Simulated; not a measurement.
# The vacancy V_C in MgB2C2 (Pnnm) at charge +2

Aim: the structure, spin and electronic states of V_C in MgB2C2 (Pnnm) with charge +2. The model is a cell of 80 host atoms with 1 C taken out.

Method: plane-wave PAW DFT, PBEsol; relaxation and single points of a defect supercell at fixed charge in a uniform background.

## Step 1: The starting structure

The cell holds 79 atoms: 16 Mg, 32 B and 31 C. Cell: a = 8.529 Å, b = 8.529 Å, c = 11.064 Å, α = 90.0°, β = 90.0°, γ = 65.6°. It derives from MgB2C2 (space group Pnnm). Nearest the centre at fractional (0.497, 0.282, 0.625): B45 at 1.57 Å, B71 at 1.59 Å, B52 at 1.59 Å, Mg44 at 2.33 Å, Mg63 at 2.33 Å, Mg42 at 2.39 Å, C77 at 2.72 Å, C57 at 2.72 Å. The cell carries charge +2.

Coordinates:

```xyz
79
Lattice="4.6170 7.1710 0.0000 -4.6170 7.1710 0.0000 0.0000 0.0000 11.0636" Properties=species:S:1:pos:R:3 pbc="T T T"
Mg   -2.3085    3.5855    1.3829
Mg    2.3085    3.5855    1.3829
Mg    0.0000    0.0000    0.0000
Mg    0.0000    7.1710    0.0000
B    -0.5350    5.2320    1.3829
B    -0.5350   12.4030    1.3829
B     0.5350    1.9390    1.3829
B     0.5350    9.1100    1.3829
B    -1.7735    8.8175    0.0000
B     2.8435    8.8175    0.0000
B    -2.8435    5.5245    0.0000
B     1.7735    5.5245    0.0000
C    -0.9958    1.5835    1.3829
C    -0.9958    8.7545    1.3829
C     0.9958    5.5875    1.3829
C     0.9958   12.7585    1.3829
C    -1.3128    5.1690    0.0000
C     3.3043    5.1690    0.0000
C    -3.3043    9.1730    0.0000
C     1.3128    9.1730    0.0000
Mg   -2.3085    3.5855    4.1488
Mg    2.3085    3.5855    4.1488
Mg    0.0000    0.0000    2.7659
Mg    0.0000    7.1710    2.7659
B    -0.5350    5.2320    4.1488
B    -0.5350   12.4030    4.1488
B     0.5350    1.9390    4.1488
B     0.5350    9.1100    4.1488
B    -1.7735    8.8175    2.7659
B     2.8435    8.8175    2.7659
B    -2.8435    5.5245    2.7659
B     1.7735    5.5245    2.7659
C    -0.9958    1.5835    4.1488
C    -0.9958    8.7545    4.1488
C     0.9958    5.5875    4.1488
C     0.9958   12.7585    4.1488
C    -1.3128    5.1690    2.7659
C     3.3043    5.1690    2.7659
C    -3.3043    9.1730    2.7659
C     1.3128    9.1730    2.7659
Mg   -2.3085    3.5855    6.9147
Mg    2.3085    3.5855    6.9147
Mg    0.0000    0.0000    5.5318
Mg    0.0000    7.1710    5.5318
B    -0.5350    5.2320    6.9147
B    -0.5350   12.4030    6.9147
B     0.5350    1.9390    6.9147
B     0.5350    9.1100    6.9147
B    -1.7735    8.8175    5.5318
B     2.8435    8.8175    5.5318
B    -2.8435    5.5245    5.5318
B     1.7735    5.5245    5.5318
C    -0.9958    1.5835    6.9147
C    -0.9958    8.7545    6.9147
C     0.9958   12.7585    6.9147
C    -1.3128    5.1690    5.5318
C     3.3043    5.1690    5.5318
C    -3.3043    9.1730    5.5318
C     1.3128    9.1730    5.5318
Mg   -2.3085    3.5855    9.6806
Mg    2.3085    3.5855    9.6806
Mg    0.0000    0.0000    8.2977
Mg    0.0000    7.1710    8.2977
B    -0.5350    5.2320    9.6806
B    -0.5350   12.4030    9.6806
B     0.5350    1.9390    9.6806
B     0.5350    9.1100    9.6806
B    -1.7735    8.8175    8.2977
B     2.8435    8.8175    8.2977
B    -2.8435    5.5245    8.2977
B     1.7735    5.5245    8.2977
C    -0.9958    1.5835    9.6806
C    -0.9958    8.7545    9.6806
C     0.9958    5.5875    9.6806
C     0.9958   12.7585    9.6806
C    -1.3128    5.1690    8.2977
C     3.3043    5.1690    8.2977
C    -3.3043    9.1730    8.2977
C     1.3128    9.1730    8.2977
```

Screening for the image-charge correction: ε∞ = (10.49, 6.47, 9.37), ε0 = (15.98, 10.31, 13.23), computed on the host (DFPT, PBEsol).

The cell's shortest repeat is 8.5 Å.

## Step 2: Geometry, PBEsol

Each atom starts 0.05 Å or so off its site in a random direction: a symmetric start keeps its symmetry, and would miss off-centre moves and Jahn–Teller distortions. Forces are taken at the zone centre alone. The cell holds 2 electrons fewer than the neutral one, with a uniform background that keeps it neutral on the whole.

File qp2.relax/input.yaml:

```yaml
crystal:
  lattice:
    - [4.61704896, 7.1710112, 0.0]
    - [-4.61704896, 7.1710112, 0.0]
    - [0.0, 0.0, 2.76589616]
  atoms:
    - { symbol: Mg, position: [0.0, 0.5, 0.5] }
    - { symbol: Mg, position: [0.5, 0.0, 0.5] }
    - { symbol: Mg, position: [0.0, 0.0, 0.0] }
    - { symbol: Mg, position: [0.5, 0.5, 0.0] }
    - { symbol: B, position: [0.30686491, 0.42274145, 0.5] }
    - { symbol: B, position: [0.80686491, 0.92274145, 0.5] }
    - { symbol: B, position: [0.19313509, 0.07725855, 0.5] }
    - { symbol: B, position: [0.69313509, 0.57725855, 0.5] }
    - { symbol: B, position: [0.42274145, 0.80686491, 0.0] }
    - { symbol: B, position: [0.92274145, 0.30686491, 0.0] }
    - { symbol: B, position: [0.07725855, 0.69313509, 0.0] }
    - { symbol: B, position: [0.57725855, 0.19313509, 0.0] }
    - { symbol: C, position: [0.00257364, 0.21824658, 0.5] }
    - { symbol: C, position: [0.50257364, 0.71824658, 0.5] }
    - { symbol: C, position: [0.49742636, 0.28175342, 0.5] }
    - { symbol: C, position: [0.99742636, 0.78175342, 0.5] }
    - { symbol: C, position: [0.21824658, 0.50257364, 0.0] }
    - { symbol: C, position: [0.71824658, 0.00257364, 0.0] }
    - { symbol: C, position: [0.28175342, 0.99742636, 0.0] }
    - { symbol: C, position: [0.78175342, 0.49742636, 0.0] }
  supercell: [1, 1, 4]
  defects: [{ vacancy: 54 }]
total_charge: 2
basis:
  ecutwfc: 420
  xc_grid: 2
hamiltonian:
  xc: pbesol
kpoints:
  mp_grid: { grid: [1, 1, 1] }
scf:
  occupations: { method: fixed }
  max_iter: 60
output:
  forces: true
  charged_corrections:
    epsilon: [10.49, 6.47, 9.37]
    static_epsilon: [15.98, 10.31, 13.23]
relax:
  f_tol: 0.02
  max_steps: 80
  random_displacement: { amplitude: 0.05, seed: 6868 }
checkpoint:
  write: "../qp2.relax.run"
  compress: false
  write_wavefunctions: true
  write_every: 100000
```

Command:

```sh
$ dft run input.yaml --threads 4 --pin off --max-ram 6594MiB --backend cpu --events-out ev --progress --plain --runs-dir out
```

Numbers of over 12 decimals in the logs are rounded to 6 here.

Log:

```text
[... repeated set-up lines and file paths are left out, and long positions are rounded to six places ...]
Engine: dft, aarch64-unknown-linux-gnu
Pseudopotentials: kind: paw
Pseudopotential: Mg, paw, valence charge 10, recommended cutoff 420 eV (normal), Mg.paw
Pseudopotential: B, paw, valence charge 3, recommended cutoff 420 eV (normal), B.paw
Pseudopotential: C, paw, valence charge 4, recommended cutoff 420 eV (normal), C.paw
Functional definition: PBEsol
  exchange = pbesol_x
  correlation = pbesol_c
Crystal: 79 atoms, lattice volume = 732.606 Å³
Basis set: ecut = 420 eV, 14317 PW (Γ), exchange–correlation on 120×120×150 points (8 copies of the dense FFT grid, shifted against one another)
Bands: 268, of which v1, the nominal top of the filled ones, is band 189 counted from 1 (188 counted from 0)
Symmetry: 1 space group operations
k-points: 1
Non-local potential: Mg, projectors of the file, l = 0: 3, l = 1: 2, l = 2: 1
Non-local potential: B, projectors of the file, l = 0: 2, l = 1: 2, l = 2: 1
Non-local potential: C, projectors of the file, l = 0: 2, l = 1: 2, l = 2: 1
PAW form: soft (Blöchl's): semilocal exchange-correlation on the pseudo side does not see the compensation charge
PAW frozen core: Mg, regenerated for the run's functional, and the local potential with it (the file was generated under x = pbe(κ = 0.804, μ = 0.219515), c = pbe(β = 0.066725))
PAW frozen core: B, regenerated for the run's functional, and the local potential with it (the file was generated under x = pbe(κ = 0.804, μ = 0.219515), c = pbe(β = 0.066725))
PAW frozen core: C, regenerated for the run's functional, and the local potential with it (the file was generated under x = pbe(κ = 0.804, μ = 0.219515), c = pbe(β = 0.066725))
PAW one-centre angular grid: Mg, 110 points (default); XC on 64 Gauss nodes
PAW one-centre angular grid: B, 110 points (default); XC on 64 Gauss nodes
PAW one-centre angular grid: C, 110 points (default); XC on 64 Gauss nodes
Initial density: superposition of atomic densities (neutral atoms scaled as one to the charged cell's electrons: chi_scale 0, normalization atom), corrected by the library's trained network
Initial wavefunctions: pseudopotential atomic-orbital guess
Functional: x = pbesol(κ = 0.804, μ = 0.123457), c = pbesol(β = 0.046)
SCF iter   1: F=—  HF=-43149.308883 eV  |F-HF|=—  |Δ(HF+E_count)|=         —  Δρ=1.25e-2  dr2=2.20e0  ethr=1.77e-3  ⟨swp⟩=5.0  Hψ=812  notcnv=0  defer=73
preconditioner: auto → Resta (q_TF=auto, 2.443 Å⁻¹)  ε∞=4.2  [insulator: Δε(μ)=0.941 eV  Ē_g=12.152 eV  n_scr=190 (ndim 8)  ℏωp=21.7 eV  f_vac=0.004  ε∞_Penn≈4.2]
SCF iter   2: F=—  HF=-43148.804310 eV  |F-HF|=—  |Δ(HF+E_count)|=   5.05e-1  Δρ=6.45e-3  dr2=4.04e-1  ethr=5.82e-4  ⟨swp⟩=2.0  Hψ=283  notcnv=0  defer=73
SCF iter   3: F=—  HF=-43148.668250 eV  |F-HF|=—  |Δ(HF+E_count)|=   1.36e-1  Δρ=1.96e-3  dr2=5.81e-2  ethr=1.07e-4  ⟨swp⟩=3.0  Hψ=293  notcnv=0  defer=77
SCF iter   4: F=—  HF=-43148.653501 eV  |F-HF|=—  |Δ(HF+E_count)|=   1.47e-2  Δρ=5.76e-4  dr2=3.33e-3  ethr=1.54e-5  ⟨swp⟩=3.0  Hψ=323  notcnv=0  defer=77
SCF iter   5: F=—  HF=-43148.653297 eV  |F-HF|=—  |Δ(HF+E_count)|=   2.04e-4  Δρ=1.97e-4  dr2=4.17e-4  ethr=8.81e-7  ⟨swp⟩=2.0  Hψ=350  notcnv=0  defer=77
SCF iter   6: F=—  HF=-43148.653265 eV  |F-HF|=—  |Δ(HF+E_count)|=   3.16e-5  Δρ=6.27e-5  dr2=3.81e-5  ethr=1.10e-7  ⟨swp⟩=2.0  Hψ=342  notcnv=0  defer=77
SCF iter   7: F=-43148.653269 eV  HF=-43148.653269 eV  |F-HF|=5.57e-7  |Δ(HF+E_count)|=   3.75e-6  Δρ=1.88e-5  dr2=3.34e-6  ethr=2.65e-9  ⟨swp⟩=4.0  Hψ=717  notcnv=0
SCF 1 converged in 7 iterations: F = -43148.653269 eV  dr2 = 3.34e-6
  greatest PAW one-centre occupation: 1.000 electrons in one spin orbital (limit 2), on the Mg atom at site 23 (counted from 0), in its partial waves of l = 0
relax step   1: F+E_penalty+E_count = -43148.65326939 eV  Δ(F+E_penalty+E_count) = +0.000e0 eV  max|allowed force component| = 3.066e0 eV/Å  Δτ_max = 0.0000 Å  (7 SCF iters, dr2 threshold 1.00e-5 eV, accepted)
[... the SCF cycles and remarks between the steps are left out from here to the last step ...]
relax step   2: F+E_penalty+E_count = -43150.79176810 eV  Δ(F+E_penalty+E_count) = -2.138e0 eV  max|allowed force component| = 1.570e0 eV/Å  Δτ_max = 0.0986 Å  (5 SCF iters, dr2 threshold 1.00e-4 eV, accepted)
relax step   3: F+E_penalty+E_count = -43151.32967130 eV  Δ(F+E_penalty+E_count) = -5.379e-1 eV  max|allowed force component| = 5.476e-1 eV/Å  Δτ_max = 0.1187 Å  (5 SCF iters, dr2 threshold 1.00e-4 eV, accepted)
relax step   4: F+E_penalty+E_count = -43151.34337747 eV  Δ(F+E_penalty+E_count) = -1.371e-2 eV  max|allowed force component| = 6.074e-1 eV/Å  Δτ_max = 0.1126 Å  (6 SCF iters, dr2 threshold 3.65e-5 eV, accepted)
relax step   5: F+E_penalty+E_count = -43151.28869863 eV  Δ(F+E_penalty+E_count) = +5.468e-2 eV  max|allowed force component| = 4.923e-1 eV/Å  Δτ_max = 0.1264 Å  (5 SCF iters, dr2 threshold 4.49e-5 eV, rejected (line search))
relax step   6: F+E_penalty+E_count = -43151.45881092 eV  Δ(F+E_penalty+E_count) = -1.154e-1 eV  max|allowed force component| = 1.727e-1 eV/Å  Δτ_max = 0.0632 Å  (8 SCF iters, accepted)
relax step   7: F+E_penalty+E_count = -43151.44232014 eV  Δ(F+E_penalty+E_count) = +1.649e-2 eV  max|allowed force component| = 2.191e-1 eV/Å  Δτ_max = 0.1000 Å  (6 SCF iters, dr2 threshold 2.41e-6 eV, rejected (line search))
relax step   8: F+E_penalty+E_count = -43151.46996668 eV  Δ(F+E_penalty+E_count) = -1.116e-2 eV  max|allowed force component| = 1.170e-1 eV/Å  Δτ_max = 0.0275 Å  (7 SCF iters, accepted)
relax step   9: F+E_penalty+E_count = -43151.47263425 eV  Δ(F+E_penalty+E_count) = -2.668e-3 eV  max|allowed force component| = 3.049e-2 eV/Å  Δτ_max = 0.0123 Å  (5 SCF iters, dr2 threshold 1.11e-6 eV, accepted)
SCF iter   1: F=—  HF=-43151.473084 eV  |F-HF|=—  |Δ(HF+E_count)|=         —  Δρ=3.57e-4  dr2=7.45e-4  ethr=2.93e-6  ⟨swp⟩=4.0  Hψ=461  notcnv=0  defer=77
SCF iter   2: F=—  HF=-43151.472895 eV  |F-HF|=—  |Δ(HF+E_count)|=   1.89e-4  Δρ=1.77e-4  dr2=1.57e-4  ethr=1.97e-7  ⟨swp⟩=1.0  Hψ=276  notcnv=0  defer=73
SCF iter   3: F=—  HF=-43151.472851 eV  |F-HF|=—  |Δ(HF+E_count)|=   4.37e-5  Δρ=2.29e-5  dr2=2.90e-6  ethr=4.14e-8  ⟨swp⟩=2.0  Hψ=315  notcnv=0  defer=73
SCF iter   4: F=—  HF=-43151.472982 eV  |F-HF|=—  |Δ(HF+E_count)|=   1.31e-4  Δρ=7.22e-6  dr2=3.19e-7  ethr=7.68e-10  ⟨swp⟩=2.0  Hψ=368  notcnv=0  defer=73
SCF iter   5: F=-43151.472982 eV  HF=-43151.472982 eV  |F-HF|=2.11e-8  |Δ(HF+E_count)|=   4.59e-8  Δρ=1.77e-6  dr2=4.29e-8  ethr=2.65e-11  ⟨swp⟩=4.0  Hψ=705  notcnv=0
SCF 10 converged in 5 iterations: F = -43151.472982 eV  dr2 = 4.29e-8
relax step  10: F+E_penalty+E_count = -43151.47298161 eV  Δ(F+E_penalty+E_count) = -3.474e-4 eV  max|allowed force component| = 5.555e-3 eV/Å  Δτ_max = 0.0040 Å  (5 SCF iters, accepted)
NSCF: frozen V_eff on 1 k-points
the band table was solved once a step of the walk had ended and its energy, with any forces and stress, was formed, with the checks that follow a solve (1255 applications of the Hamiltonian). They found nothing against the state; [...]
SCF converged after 5 iterations
Free energy (F): -43151.472982 eV
Harris-Foulkes:  -43151.472982 eV  (|F-HF|=2.11e-8)
Internal energy: -43151.472982 eV  (E = F + TS)
E sigma→0 (E₀):  -43151.472982 eV
Fermi energy:    7.677125 eV
--- Per-component energies (eV) ---
  E_band       = -4919.720058
  E_kinetic    = 5564.640640
  E_local      = -30359.526652  (includes V_loc(G=0)·N_el)
  E_nonlocal   = 2743.041082
  E_hartree    = 10746.069883
  E_xc         = -2964.946677
  E_vxc        = -3658.977462  (∫ρ·V_xc dr)
  E_paw        = -9857.701316  (= ΣΔE_a)
  E_vpaw       = -701.039693  (= ΣTr[D̂ρ^β])
  E_aug_tail   = 0.000120  (compensation charges beyond the density's cutoff)
  E_ewald      = -19025.116723
  E_core_change = 2.066662  (= ΣΔE_core)
  E_smearing   = -0.000000  (= −TS)
  E_closure    = 0.000000  (closes the sum)
  E_deformation_potential = 32.868854  (in the stress; not in F)
  Σ components = -43151.472982   (vs F -43151.472982, Δ=0.00e0)
--- Forces (eV/Å), atoms counted from 1 ---
  atom   1  Mg     0.00247479     0.00221957    -0.00043092
  atom   2  Mg    -0.00198618     0.00157750    -0.00046261
  [... 39 atoms left out ...]
  atom  42  Mg    -0.00163998     0.00003960     0.00145835
  [... 1 atom left out ...]
  atom  44  Mg     0.00283310    -0.00031916    -0.00203398
  atom  45  B      0.00179702    -0.00109615    -0.00002234
  [... 6 atoms left out ...]
  atom  52  B      0.00405947    -0.00197025    -0.00345996
  [... 3 atoms left out ...]
  atom  56  C     -0.00023206     0.00054821    -0.00056897
  atom  57  C      0.00030860     0.00425428     0.00257371
  [... 5 atoms left out ...]
  atom  63  Mg     0.00330327    -0.00082693     0.00284582
  [... 7 atoms left out ...]
  atom  71  B      0.00456380    -0.00333100     0.00096683
  [... 4 atoms left out ...]
  atom  76  C     -0.00066575     0.00066731    -0.00079745
  atom  77  C      0.00118108     0.00350136    -0.00061851
  [... 2 atoms left out ...]
  max |Σ_I F_I| component: 1.73e-4 eV/Å
--- Charged-cell corrections in eV (Makov–Payne, q = +2.000 e, ε = [15.980, 10.310, 13.230]) ---
  F (periodic)     = -43151.472982  (uncorrected; the corrections below are reported, never added to it)
  E_corr1          = +0.682712  (monopole, q²α_M/2ε̄L, of the cell on which ε is isotropic)
  F Makov-Payne    = -43150.790269  (F + E_corr1; no measured alignment; for a localised charge, not one spread in a band: unchecked)
  no potential alignment in this run, which stands beside a crystal: run the host's input off dft write-host-input, and read the two finished runs by dft place-levels (neither reads a slab, a wire or a sheet, whose cell leaves a vacuum)
--- Band table (eV) ---
  k-point 0: bands = ["-67.0236", "-66.8819", "-66.8476", "-66.8440", [... 260 left out ...] "17.0266", "17.0306", "17.1295", "17.2713"]
--- Relaxed structure (10 steps of the walk, 8 accepted, 0 SCFs on fresh bases) ---
  F+E_penalty+E_count = -43151.47298161 eV   max|allowed force component| = 5.555e-3 eV/Å
  atoms:
    - { symbol: Mg, position: [-0.001021, 0.498694, 0.124775] }
    - { symbol: Mg, position: [0.500442, -0.001451, 0.124774] }
    [... 39 atoms left out ...]
    - { symbol: Mg, position: [0.499534, 0.001889, 0.624760] }
    [... 1 atom left out ...]
    - { symbol: Mg, position: [0.499761, 0.501232, 0.499406] }
    - { symbol: B, position: [0.297114, 0.435475, 0.624770] }
    [... 6 atoms left out ...]
    - { symbol: B, position: [0.589920, 0.186598, 0.483084] }
    [... 3 atoms left out ...]
    - { symbol: C, position: [0.221933, 0.500691, 0.500002] }
    - { symbol: C, position: [0.719214, 0.005801, 0.500970] }
    [... 5 atoms left out ...]
    - { symbol: Mg, position: [0.499742, 0.501265, 0.750131] }
    [... 7 atoms left out ...]
    - { symbol: B, position: [0.589959, 0.186608, 0.766480] }
    [... 4 atoms left out ...]
    - { symbol: C, position: [0.221936, 0.500683, 0.749542] }
    - { symbol: C, position: [0.719224, 0.005814, 0.748567] }
    [... 2 atoms left out ...]
```

Elapsed: 32 s, on 4 threads of Arm Neoverse V2, shared host; peak memory 0.92 GiB; 1.9 min of CPU time.

Relaxation path:

```
step  energy less that of the first step (eV)  largest force component (eV/Å)
   1                                   0.0000                          3.0663
   2                                  -2.1385                          1.5696
   3                                  -2.6764                          0.5476
   4                                  -2.6901                          0.6074
   5                                  -2.6354                          0.4923
   6                                  -2.8055                          0.1727
   7                                  -2.7891                          0.2191
   8                                  -2.8167                          0.1170
   9                                  -2.8194                          0.0305
  10                                  -2.8197                          0.0056
```

Relaxation steps 5, 7 were tried and not accepted.

The atoms that moved most (Å, from the sites as typed, ahead of the random displacement, the mean shift of all atoms taken out):

```
atom      dx      dy      dz  length
 B71   0.083   0.043   0.185   0.207
 B52   0.083   0.043  -0.185   0.207
 B45  -0.109   0.021   0.000   0.111
Mg43   0.048   0.040  -0.011   0.064
Mg62   0.048   0.040   0.011   0.064
Mg22   0.036  -0.044  -0.021   0.061
Mg61   0.036  -0.044   0.021   0.061
 C74  -0.023   0.051   0.015   0.058
```

The largest force component ends at 0.0056 eV/Å, within the tolerance of 0.02 eV/Å. The energy fell by 2.82 eV, counted from the randomly displaced start.

Neighbours of the ideal centre at the end:

| atom | distance (Å) |
| --- | --- |
| B45 | 1.668 |
| B71 | 1.789 |
| B52 | 1.793 |
| Mg63 | 2.335 |
| Mg44 | 2.338 |
| Mg42 | 2.380 |
| C76 | 2.697 |
| C56 | 2.700 |
| C77 | 2.702 |
| C57 | 2.705 |

(Continued in part 2 of 2.)

[Logs are printed without paths, hosts, clocks, repeated set-up lines and the standing remarks that a program may print on its own settings, such as how far it seeks lower states.]

[Hosts, paths, dates, database ids (printed as entryN), source tags and the programs' standing remarks are cut or masked in the printed files.]

[A defect's name tells the site on which it was built; relaxed atoms can leave that site.]

[For some hosts the program warned that the k-mesh of the response run may be too coarse for force constants and the static dielectric constant; such warnings are not shown here.]
